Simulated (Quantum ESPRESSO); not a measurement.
# Grüneisen parameters and expansion of ScF3 (Pm-3m), part 2 of 8

Aim: how the vibrations of ScF3 shift with volume, and the expansion that follows.

Measurements to reproduce:
- volume expansion coefficient -24 1e-6/K near room temperature (given in “Descriptors for thermal expansion in solids”, 2017, arXiv:1701.03966)

Quantum ESPRESSO 7.5; DFT LDA, scalar-relativistic, plane waves, GBRV ultrasoft pseudopotentials.

So far. Step 2 (Probe on a coarse mesh): The start is under -2.9 GPa at this level and looks like an insulator or semiconductor on this mesh.

## 3. Relaxation

Phonons are second derivatives about a minimum, so cell and atoms are relaxed first, inside the symmetry of the start.

File relax.in:

```
&control
   calculation = 'vc-relax'
   prefix = 'x'
   outdir = './tmp'
   pseudo_dir = './pseudo'
   tprnfor = .true.
   tstress = .true.
   forc_conv_thr = 2.0d-05
   etot_conv_thr = 1.0d-07
   nstep = 40
/
&system
   ibrav = 0
   nat = 4
   ntyp = 2
   ecutwfc = 45.0
   ecutrho = 270.0
   occupations = 'fixed'
   nbnd = 18
/
&electrons
   conv_thr = 1.0d-11
   mixing_beta = 0.7
   electron_maxstep = 100
/
&ions
/
&cell
   press_conv_thr = 0.1
/
ATOMIC_SPECIES
 Sc     44.9559  Sc.upf
 F      18.9984  F.upf
CELL_PARAMETERS angstrom
     4.012450000    0.000000000    0.000000000
     0.000000000    4.012450000    0.000000000
     0.000000000    0.000000000    4.012450000
ATOMIC_POSITIONS crystal
 Sc     0.000000000   0.000000000   0.000000000
 F      0.500000000   0.000000000   0.000000000
 F      0.000000000   0.500000000   0.000000000
 F      0.000000000   0.000000000   0.500000000
K_POINTS automatic
 4 4 4 0 0 0
```

Run with:

```bash
$ OMP_NUM_THREADS=1 mpirun -n 8 pw.x -nk 8 -in relax.in > relax.out
```

What it wrote:

```text
[banner, memory and clock lines left out]
Program PWSCF v.7.5

     Message from routine setup:
     using ibrav=0 with symmetry is DISCOURAGED, use correct ibrav instead

     G-vector sticks info

     bravais-lattice index     =            0
     lattice parameter (alat)  =       7.5824  a.u.
     unit-cell volume          =     435.9388 (a.u.)^3
     number of atoms/cell      =            4
     number of atomic types    =            2
     number of electrons       =        32.00
     number of Kohn-Sham states=           18
     kinetic-energy cutoff     =      45.0000  Ry
     charge density cutoff     =     270.0000  Ry
     scf convergence threshold =      1.0E-11
     mixing beta               =       0.7000
     number of iterations used =            8  plain     mixing
     energy convergence thresh.=      1.0E-07
     force convergence thresh. =      2.0E-05
     press convergence thresh. =      1.0E-01
     Exchange-correlation=  SLA  PZ   NOGX NOGC
                           (   1   1   0   0   0   0   0)
     nstep                     =           40

     celldm(1)=   7.582432  celldm(2)=   0.000000  celldm(3)=   0.000000
     celldm(4)=   0.000000  celldm(5)=   0.000000  celldm(6)=   0.000000

     crystal axes: (cart. coord. in units of alat)
               a(1) = (   1.000000   0.000000   0.000000 )
               a(2) = (   0.000000   1.000000   0.000000 )
               a(3) = (   0.000000   0.000000   1.000000 )

     reciprocal axes: (cart. coord. in units 2 pi/alat)
               b(1) = (  1.000000  0.000000  0.000000 )
               b(2) = (  0.000000  1.000000  0.000000 )
               b(3) = (  0.000000  0.000000  1.000000 )

     PseudoPot. # 1 for Sc read from file:
     ./pseudo/Sc.upf
     Pseudo is Ultrasoft + core correction, Zval = 11.0
     Using radial grid of  849 points,  6 beta functions with:
                l(1) =   0
                l(2) =   0
                l(3) =   1
                l(4) =   1
                l(5) =   2
                l(6) =   2
     Q(r) pseudized with  6 coefficients,  rinner =    1.200   1.200   1.200
                                                       1.200   1.200

     PseudoPot. # 2 for F  read from file:
     ./pseudo/F.upf
     Pseudo is Ultrasoft, Zval =  7.0
     Using radial grid of  799 points,  4 beta functions with:
                l(1) =   0
                l(2) =   0
                l(3) =   1
                l(4) =   1
     Q(r) pseudized with  8 coefficients,  rinner =    0.950   0.950   0.950

     atomic species   valence    mass     pseudopotential
     Sc               11.00    44.95590     Sc( 1.00)
     F                 7.00    18.99840     F ( 1.00)

     48 Sym. Ops., with inversion, found

   Cartesian axes

     site n.     atom                  positions (alat units)
         1        Sc     tau(   1) = (   0.0000000   0.0000000   0.0000000  )
         2        F      tau(   2) = (   0.5000000   0.0000000   0.0000000  )
         3        F      tau(   3) = (   0.0000000   0.5000000   0.0000000  )
         4        F      tau(   4) = (   0.0000000   0.0000000   0.5000000  )

     number of k points=    10
                       cart. coord. in units 2pi/alat
        k(    1) = (   0.0000000   0.0000000   0.0000000), wk =   0.0312500
        k(    2) = (   0.0000000   0.0000000   0.2500000), wk =   0.1875000
        k(    3) = (   0.0000000   0.0000000  -0.5000000), wk =   0.0937500
        k(    4) = (   0.0000000   0.2500000   0.2500000), wk =   0.3750000
        k(    5) = (   0.0000000   0.2500000  -0.5000000), wk =   0.3750000
        k(    6) = (   0.0000000  -0.5000000  -0.5000000), wk =   0.0937500
        k(    7) = (   0.2500000   0.2500000   0.2500000), wk =   0.2500000
        k(    8) = (   0.2500000   0.2500000  -0.5000000), wk =   0.3750000
        k(    9) = (   0.2500000  -0.5000000  -0.5000000), wk =   0.1875000
        k(   10) = (  -0.5000000  -0.5000000  -0.5000000), wk =   0.0312500

     Dense  grid:    32675 G-vectors     FFT dimensions: (  40,  40,  40)

     Smooth grid:    17845 G-vectors     FFT dimensions: (  36,  36,  36)

     Initial potential from superposition of free atoms

     starting charge      31.9980, renormalised to      32.0000
     Starting wfcs are   25 randomized atomic wfcs

     per-process dynamical memory:    28.3 Mb

     Self-consistent Calculation

     iteration #  1     ecut=    45.00 Ry     beta= 0.70
     Davidson diagonalization with overlap
     ethr =  1.00E-02,  avg # of iterations =  1.0

     total energy              =    -240.37881534 Ry
     estimated scf accuracy    <       0.60093498 Ry

     iteration #  2     ecut=    45.00 Ry     beta= 0.70
     Davidson diagonalization with overlap
     ethr =  1.88E-03,  avg # of iterations =  3.9

     total energy              =    -240.43839861 Ry
     estimated scf accuracy    <       1.06166233 Ry

     iteration #  3     ecut=    45.00 Ry     beta= 0.70
     Davidson diagonalization with overlap
     ethr =  1.88E-03,  avg # of iterations =  3.8

     total energy              =    -240.66632825 Ry
     estimated scf accuracy    <       0.01251888 Ry

     iteration #  4     ecut=    45.00 Ry     beta= 0.70
     Davidson diagonalization with overlap
     ethr =  3.91E-05,  avg # of iterations =  3.3

     total energy              =    -240.66784901 Ry
     estimated scf accuracy    <       0.00104303 Ry

     iteration #  5     ecut=    45.00 Ry     beta= 0.70
     Davidson diagonalization with overlap
     ethr =  3.26E-06,  avg # of iterations =  3.8

     total energy              =    -240.66819602 Ry
     estimated scf accuracy    <       0.00018312 Ry

     iteration #  6     ecut=    45.00 Ry     beta= 0.70
     Davidson diagonalization with overlap
     ethr =  5.72E-07,  avg # of iterations =  3.6

     total energy              =    -240.66823055 Ry
     estimated scf accuracy    <       0.00000077 Ry

     iteration #  7     ecut=    45.00 Ry     beta= 0.70
     Davidson diagonalization with overlap
     ethr =  2.39E-09,  avg # of iterations =  5.2

     total energy              =    -240.66823200 Ry
     estimated scf accuracy    <       0.00000052 Ry

     iteration #  8     ecut=    45.00 Ry     beta= 0.70
     Davidson diagonalization with overlap
     ethr =  1.61E-09,  avg # of iterations =  1.7

     total energy              =    -240.66823192 Ry
     estimated scf accuracy    <       0.00000015 Ry

     iteration #  9     ecut=    45.00 Ry     beta= 0.70
     Davidson diagonalization with overlap
     ethr =  4.68E-10,  avg # of iterations =  3.6

     total energy              =    -240.66823198 Ry
[...]
a(1) = (   0.990162   0.000000   0.000000 )
               a(2) = (   0.000000   0.990162   0.000000 )
               a(3) = (   0.000000   0.000000   0.990162 )

     reciprocal axes: (cart. coord. in units 2 pi/alat)
               b(1) = (  1.009935  0.000000  0.000000 )
               b(2) = (  0.000000  1.009935  0.000000 )
               b(3) = (  0.000000  0.000000  1.009935 )

     PseudoPot. # 1 for Sc read from file:
     ./pseudo/Sc.upf
     Pseudo is Ultrasoft + core correction, Zval = 11.0
     Using radial grid of  849 points,  6 beta functions with:
                l(1) =   0
                l(2) =   0
                l(3) =   1
                l(4) =   1
                l(5) =   2
                l(6) =   2
     Q(r) pseudized with  6 coefficients,  rinner =    1.200   1.200   1.200
[...]
PseudoPot. # 2 for F  read from file:
     ./pseudo/F.upf
     Pseudo is Ultrasoft, Zval =  7.0
     Using radial grid of  799 points,  4 beta functions with:
                l(1) =   0
                l(2) =   0
                l(3) =   1
                l(4) =   1
     Q(r) pseudized with  8 coefficients,  rinner =    0.950   0.950   0.950

     atomic species   valence    mass     pseudopotential
     Sc               11.00    44.95590     Sc( 1.00)
     F                 7.00    18.99840     F ( 1.00)

     48 Sym. Ops., with inversion, found

   Cartesian axes

     site n.     atom                  positions (alat units)
         1        Sc     tau(   1) = (   0.0000000   0.0000000   0.0000000  )
         2        F      tau(   2) = (   0.4950811   0.0000000   0.0000000  )
         3        F      tau(   3) = (   0.0000000   0.4950811   0.0000000  )
         4        F      tau(   4) = (   0.0000000   0.0000000   0.4950811  )

     number of k points=    10
                       cart. coord. in units 2pi/alat
        k(    1) = (   0.0000000   0.0000000   0.0000000), wk =   0.0312500
        k(    2) = (   0.0000000   0.0000000   0.2524839), wk =   0.1875000
        k(    3) = (   0.0000000   0.0000000  -0.5049677), wk =   0.0937500
        k(    4) = (   0.0000000   0.2524839   0.2524839), wk =   0.3750000
        k(    5) = (   0.0000000   0.2524839  -0.5049677), wk =   0.3750000
        k(    6) = (   0.0000000  -0.5049677  -0.5049677), wk =   0.0937500
        k(    7) = (   0.2524839   0.2524839   0.2524839), wk =   0.2500000
        k(    8) = (   0.2524839   0.2524839  -0.5049677), wk =   0.3750000
        k(    9) = (   0.2524839  -0.5049677  -0.5049677), wk =   0.1875000
        k(   10) = (  -0.5049677  -0.5049677  -0.5049677), wk =   0.0312500

     Dense  grid:    31559 G-vectors     FFT dimensions: (  40,  40,  40)

     Smooth grid:    17269 G-vectors     FFT dimensions: (  36,  36,  36)

     Initial potential from superposition of free atoms

     starting charge      31.9980, renormalised to      32.0000
     Starting wfcs are   25 randomized atomic wfcs

     per-process dynamical memory:    42.6 Mb

     Self-consistent Calculation

[...]
total energy              =    -240.66951897 Ry
[...]
iteration # 11     ecut=    45.00 Ry     beta= 0.70
     Davidson diagonalization with overlap
     ethr =  5.38E-11,  avg # of iterations =  3.5

     total energy              =    -240.66951897 Ry
     estimated scf accuracy    <          8.3E-10 Ry

     iteration # 12     ecut=    45.00 Ry     beta= 0.70
     Davidson diagonalization with overlap
     ethr =  2.58E-12,  avg # of iterations =  3.1

     total energy              =    -240.66951897 Ry
     estimated scf accuracy    <          1.6E-09 Ry

     iteration # 13     ecut=    45.00 Ry     beta= 0.70
     Davidson diagonalization with overlap
     ethr =  2.58E-12,  avg # of iterations =  4.3

     total energy              =    -240.66951897 Ry
     estimated scf accuracy    <          2.7E-10 Ry

     iteration # 14     ecut=    45.00 Ry     beta= 0.70
     Davidson diagonalization with overlap
     ethr =  8.29E-13,  avg # of iterations =  3.6

     total energy              =    -240.66951897 Ry
     estimated scf accuracy    <          3.0E-13 Ry

     iteration # 15     ecut=    45.00 Ry     beta= 0.70
     Davidson diagonalization with overlap
     ethr =  1.00E-13,  avg # of iterations =  1.9

     total energy              =    -240.66951897 Ry
     estimated scf accuracy    <          4.7E-12 Ry

     iteration # 16     ecut=    45.00 Ry     beta= 0.70
     Davidson diagonalization with overlap
     ethr =  1.00E-13,  avg # of iterations =  1.0

     total energy              =    -240.66951897 Ry
     estimated scf accuracy    <          8.8E-13 Ry

     iteration # 17     ecut=    45.00 Ry     beta= 0.70
     Davidson diagonalization with overlap
     ethr =  1.00E-13,  avg # of iterations =  1.0

     total energy              =    -240.66951897 Ry
     estimated scf accuracy    <          1.0E-13 Ry

     iteration # 18     ecut=    45.00 Ry     beta= 0.70
     Davidson diagonalization with overlap
     ethr =  1.00E-13,  avg # of iterations =  1.0

     End of self-consistent calculation

          k = 0.0000 0.0000 0.0000 (  2109 PWs)   bands (ev):

[...]
k = 0.0000 0.0000 0.2525 (  2160 PWs)   bands (ev):

[...]
k = 0.0000 0.0000-0.5050 (  2168 PWs)   bands (ev):

[...]
5.9933   6.9254

          k = 0.0000 0.2525 0.2525 (  2157 PWs)   bands (ev):

[...]
6.4443   6.4716

          k = 0.0000 0.2525-0.5050 (  2142 PWs)   bands (ev):

[...]
6.4789   6.9456

          k = 0.0000-0.5050-0.5050 (  2160 PWs)   bands (ev):

[...]
6.9663   6.9663

          k = 0.2525 0.2525 0.2525 (  2169 PWs)   bands (ev):

   -45.5727 -24.8485 -24.8428 -24.8428 -19.5173 -19.3747 -19.3747  -2.7747
    -2.7300  -2.7300  -2.1396  -2.0325  -2.0325  -0.8578  -0.8578  -0.7254
     6.8298   6.8823

          k = 0.2525 0.2525-0.5050 (  2166 PWs)   bands (ev):

   -45.5697 -25.0784 -24.8434 -24.8397 -19.4665 -19.3718 -18.9231  -3.5512
    -2.7095  -2.6865  -2.5283  -2.3909  -2.0503  -0.8129  -0.7637  -0.6236
     6.8848   7.2788

          k = 0.2525-0.5050-0.5050 (  2176 PWs)   bands (ev):

   -45.5666 -25.0750 -25.0750 -24.8385 -19.4161 -18.9202 -18.9202  -3.5664
    -3.5229  -2.8469  -2.6579  -2.4324  -2.4324  -0.6915  -0.6915  -0.4097
     7.3179   7.3179

          k =-0.5050-0.5050-0.5050 (  2176 PWs)   bands (ev):

   -45.5635 -25.0716 -25.0716 -25.0716 -18.9174 -18.9174 -18.9174  -3.5775
    -3.5189  -3.5189  -2.8171  -2.8171  -2.8171  -0.4071  -0.4071  -0.4071
     7.7020   7.7020

     highest occupied, lowest unoccupied level (ev):    -0.4071    5.9485

!    total energy              =    -240.66951897 Ry
     estimated scf accuracy    <          3.5E-14 Ry

     The total energy is the sum of the following terms:
     one-electron contribution =    -163.44576670 Ry
     hartree contribution      =      93.48721459 Ry
     xc contribution           =     -40.71644378 Ry
     ewald contribution        =    -129.99452308 Ry

     convergence has been achieved in  18 iterations

     Forces acting on atoms (cartesian axes, Ry/au):

     atom    1 type  1   force =     0.00000000    0.00000000    0.00000000
     atom    2 type  2   force =     0.00000000    0.00000000    0.00000000
     atom    3 type  2   force =     0.00000000    0.00000000    0.00000000
     atom    4 type  2   force =     0.00000000    0.00000000    0.00000000

     Total force =     0.000000     Total SCF correction =     0.000000

     Computing stress (Cartesian axis) and pressure

          total   stress  (Ry/bohr**3)                   (kbar)     P=       -0.12
  -0.00000083   0.00000000   0.00000000           -0.12        0.00        0.00
   0.00000000  -0.00000083   0.00000000            0.00       -0.12        0.00
   0.00000000   0.00000000  -0.00000083            0.00        0.00       -0.12

     XML data file, charge density, pseudopotentials, collected wavefunctions
```

Wall time 13 s (8 MPI ranks of Arm Neoverse V1, shared host); 1.8 min of CPU time.

The steps of the relaxation:

```
step  energy less that of the first step (eV)  largest force (eV/Å)  volume (Å³)
   1                                   0.0000                0.0000        64.60
   2                                  -0.0135                0.0000        63.63
   3                                  -0.0177                0.0000        62.66
   4                                  -0.0177                0.0000        62.71
   5                                  -0.0177                0.0000        62.71
   6                                  -0.0175                0.0000        62.71
```

```csv
"conventional cell, symmetrised",before,after,change
a (Å),4.012,3.973,-1.0 %
b (Å),4.012,3.973,-1.0 %
c (Å),4.012,3.973,-1.0 %
volume (Å³/atom),16.15,15.68,-2.9 %
```

The relaxed structure:

```xyz
4
Lattice="3.9730 0.0000 0.0000 0.0000 3.9730 0.0000 0.0000 0.0000 3.9730" Properties=species:S:1:pos:R:3 pbc="T T T"
Sc    0.0000    0.0000    0.0000
F     1.9865    0.0000    0.0000
F     0.0000    1.9865    0.0000
F     0.0000    0.0000    1.9865
```

This step gave:

- volume per atom: 15.68 Å³
- pressure: -0.01200 GPa
- gap on the k-mesh: 6.356 eV

After the last step pw.x solved the final cell once more on a basis chosen for it, which moves the energy without moving the atoms.

(Continued in part 3 of 8.)

[Logs are printed without paths, hosts, clocks, repeated set-up lines and the standing remarks that a program may print on its own settings, such as how far it seeks lower states.]

[Hosts, paths, dates, database ids (printed as entryN), source tags and the programs' standing remarks are cut or masked in the printed files.]

[A step with changed settings may run another functional than the one named; its input shows which.]

[Of the runs on displaced cells, only some may be shown.]
